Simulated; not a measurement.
# Formation energy and levels of the hydrogen on a lattice site H_O in SiO2 (P3_121), part 2 of 2

Charge states of H_O in SiO2 (P3_121), set against the band edges. Model: a cell of 72 host atoms with 1 O taken out and 1 H put in.

Place-levels on r2SCAN runs: charge-transition levels and formation energies with image-charge correction and potential alignment at the atomic sites; PAW set soft_1.

So far. Step 3 (Levels against the band edges, r2SCAN): Under r2SCAN the gap is 6.60 eV, (+2/+1) 0.00 (with band filling), (+1/0) 4.10, (0/−1) 4.52 eV.

## Step 4: The same at the relaxations' own k-points

The relaxations' own energies give the levels at their sampling, for comparison.

Contents of levels.relax_mesh.yaml:

```yaml
host:
  run: host.relax.run
states: [qm1.relax.run, q0_M1.relax.run, qp1.relax.run, qp2_M1.relax.run]
chemical_potentials:
  O:
    energy: -565.989614
    dataset: <sha256 of the dataset>
  H:
    energy: -15.945394
    dataset: "<sha256 of the dataset>"
```

Run with:

```bash
> dft place-levels levels.relax_mesh.yaml -- --threads 8 --pin off --max-ram 22609MiB
```

Numbers of over 12 decimals in the logs are rounded to 6 here.

What it wrote:

```text
[...]
(+1/0) 4.104 eV above the valence edge, 2.498 eV under the conduction edge
(0/-1) 4.518 eV above the valence edge, 2.084 eV under the conduction edge
formation energy of charge +2: +3.015 eV with the Fermi level at the valence edge
formation energy of charge +1: +3.015 eV with the Fermi level at the valence edge
formation energy of charge 0: +7.118 eV with the Fermi level at the valence edge
formation energy of charge -1: +11.636 eV with the Fermi level at the valence edge
  edges by r2scan, gap 6.602 eV; the host is sampled to repeats of 14.64 Å
[... the lines on each state left out ...]
```

Run time: 0.35 s. Hardware: 8 threads of Arm Neoverse V2, shared host.

Levels between neighbouring charges, in eV above the valence top:

|  | gap (eV) | (+2/+1) | (+1/0) | (0/−1) |
| --- | --- | --- | --- | --- |
| one point at (¼, ¼, ¼) | 6.60 | 0.00 | 4.10 | 4.52 |
| a 2×2×2 shifted mesh | 6.60 | 0.00 | 4.10 | 4.52 |

Going from one point at (¼, ¼, ¼) to a 2×2×2 shifted mesh moves the levels that carry no band-filling term by up to 0.00 eV and formation energies against the elements by up to 0.01 eV; band-filling terms, which differ between samplings, are in these energies.

## Step 5: Placing the levels, PBEsol

PBEsol on the same structure is run to see how far the result rests on the functional, though not on the errors that semilocal functionals share; the sampling changes too, to one point at (¼, ¼, ¼), so differences hold both changes.

Contents of qm1.pbesol/input.yaml:

```yaml
crystal:
  checkpoint: "../qm1.relax.run"
  host: checkpoint
total_charge: -1
basis:
  ecutwfc: 420
  xc_grid: 2
hamiltonian:
  xc: pbesol
  pseudopotentials: { kind: paw, paw: { folder: soft_1 }, xc_functional: pbe }
kpoints:
  mp_grid: { grid: [1, 1, 1], shift: [0.25, 0.25, 0.25] }
scf:
  occupations: { method: fermi_dirac, width: 0.01 }
  max_iter: 60
output:
  forces: true
  eigenvalues: true
  charged_corrections:
    epsilon: [2.49, 2.49, 2.52]
    static_epsilon: [4.64, 4.64, 4.86]
    defect_position: [0.293394, 0.427913, 0.558959]
  eigenstates: { localisation: true }
  populations: true
  band_densities: [{ bands: [v1, v1] }, { bands: [c1, c1] }]
  write_density: true
  write_potential: true
  volumetric_format: npy
checkpoint:
  write: "../qm1.pbesol.run"
  compress: false
  write_wavefunctions: false
  write_every: 100000
```

Run time: 98 s. Hardware: 8 threads; peak memory 1.6 GiB; 2 min of CPU time.

Contents of levels.pbesol.yaml:

```yaml
host:
  run: host.pbesol.run
  levels_from: { run: edges.pbesol.run }
states: [qm1.pbesol.run, q0_M1.pbesol.run, qp1.pbesol.run, qp2_M1.pbesol.run]
geometry_from:
  qm1.pbesol.run: qm1.relax.run
  q0_M1.pbesol.run: q0_M1.relax.run
  qp1.pbesol.run: qp1.relax.run
  qp2_M1.pbesol.run: qp2_M1.relax.run
  host.pbesol.run: host.relax.run
chemical_potentials:
  O:
    energy: -558.291301
    dataset: <sha256 of the dataset>
  H:
    energy: -15.609228
    dataset: "<sha256 of the dataset>"
```

Run with:

```bash
> dft place-levels levels.pbesol.yaml -- --threads 8 --pin off --max-ram 22609MiB
```

What it wrote:

```text
[...]
(+1/0) 3.791 eV above the valence edge, 2.036 eV under the conduction edge
(0/-1) 3.913 eV above the valence edge, 1.913 eV under the conduction edge
formation energy of charge +2: +3.009 eV with the Fermi level at the valence edge
formation energy of charge +1: +3.009 eV with the Fermi level at the valence edge
formation energy of charge 0: +6.799 eV with the Fermi level at the valence edge
formation energy of charge -1: +10.712 eV with the Fermi level at the valence edge
  edges by pbesol of host.levels_from (edges.pbesol.run), its mesh sampled to repeats of 27.08 Å (the valence edge +0.052 eV and the conduction edge -0.817 eV from those of the host's own run), gap 5.827 eV; the host is sampled to repeats of 14.64 Å
[... the lines on each state left out ...]
```

Wall time 0.32 s (8 threads).

Under PBEsol the gap is 5.83 eV, (+2/+1) 0.00 (with band filling), (+1/0) 3.79, (0/−1) 3.91 eV.

## Step 6: Side by side

Levels between neighbouring charges, in eV above each run's own valence top:

|  | gap (eV) | (+2/+1) | (+1/0) | (0/−1) | CPU time a state at this stage (restarts are quicker than cold starts) |
| --- | --- | --- | --- | --- | --- |
| r2SCAN, 2×2×2 shifted mesh | 6.60 | 0.00 | 4.10 | 4.52 | 15 min |
| PBEsol on r2SCAN structures, (¼, ¼, ¼) | 5.83 | 0.00 | 3.79 | 3.91 | 3.5 min |

## Step 7: What came out

- gap of the host: 6.60 eV (r2SCAN)
- level (plus 2/plus 1): 0.00 eV above the valence top (-0.76 eV above the valence top without the band-filling term)
- level (plus 1/0): 4.10 eV above the valence top
- level (0/minus 1): 4.52 eV above the valence top
- lowest of the charges placed, just above the valence top (0.02 eV): +1
- lowest of the charges placed, just below the conduction bottom (0.02 eV): −1
- lowest formation energy at mid-gap of the charges run, O-rich: 6.32 eV
- lowest formation energy at mid-gap of the charges run, Si-rich: 1.79 eV

Of the charges placed (−1, 0, +1 and +2), the lowest changes at 4.10 eV (+1/0) and 4.52 eV (0/−1) above the valence top, in a gap of 6.60 eV. Charges below −1 were not placed, so these runs say nothing of levels that involve them. States placed: +2 at 1 μB; +1 at 0 μB; 0 at 1 μB; −1 at 0 μB. Other spin states or structures, where not listed, weren't placed. The program finds carriers beyond a band edge of the host and adds a band-filling term at charge +2 (-0.76 eV); steps to such a charge show no bound level, and a defect level inside a band would be read the same way. At charge −1 the atom put in ends up to 1.4 Å from its starting place, so the name tells the start alone and the levels can join different sites. H is taken at its element; compounds, which aren't counted here, bound the chemical potentials and would shift these formation energies. Going from one point at (¼, ¼, ¼) to a 2×2×2 shifted mesh moves the levels that carry no band-filling term by up to 0.00 eV and formation energies against the elements by up to 0.01 eV; band-filling terms, which differ between samplings, are in these energies. The program doubts the alignment of potentials for at least one state, a sign that the cell is small. What this leaves open: r2SCAN makes the gap too small and tends to spread out bound carriers; where a gas molecule sets a chemical potential or the host's formation energy, its binding is uncorrected; force components of up to 0.12 eV/Å remain in a run at the final settings.

[Logs are printed without paths, hosts, clocks, repeated set-up lines and the standing remarks that a program may print on its own settings, such as how far it seeks lower states.]

[Hosts, paths, dates, database ids (printed as entryN), source tags and the programs' standing remarks are cut or masked in the printed files.]

[Where a table of states has a column of steps, it counts the stored structures, which are thinned; the runs took as many ionic steps or more.]

[A defect's name tells the site on which it was built; relaxed atoms can leave that site.]

[For some hosts the program warned that the k-mesh of the response run may be too coarse for force constants and the static dielectric constant; such warnings are not shown here.]
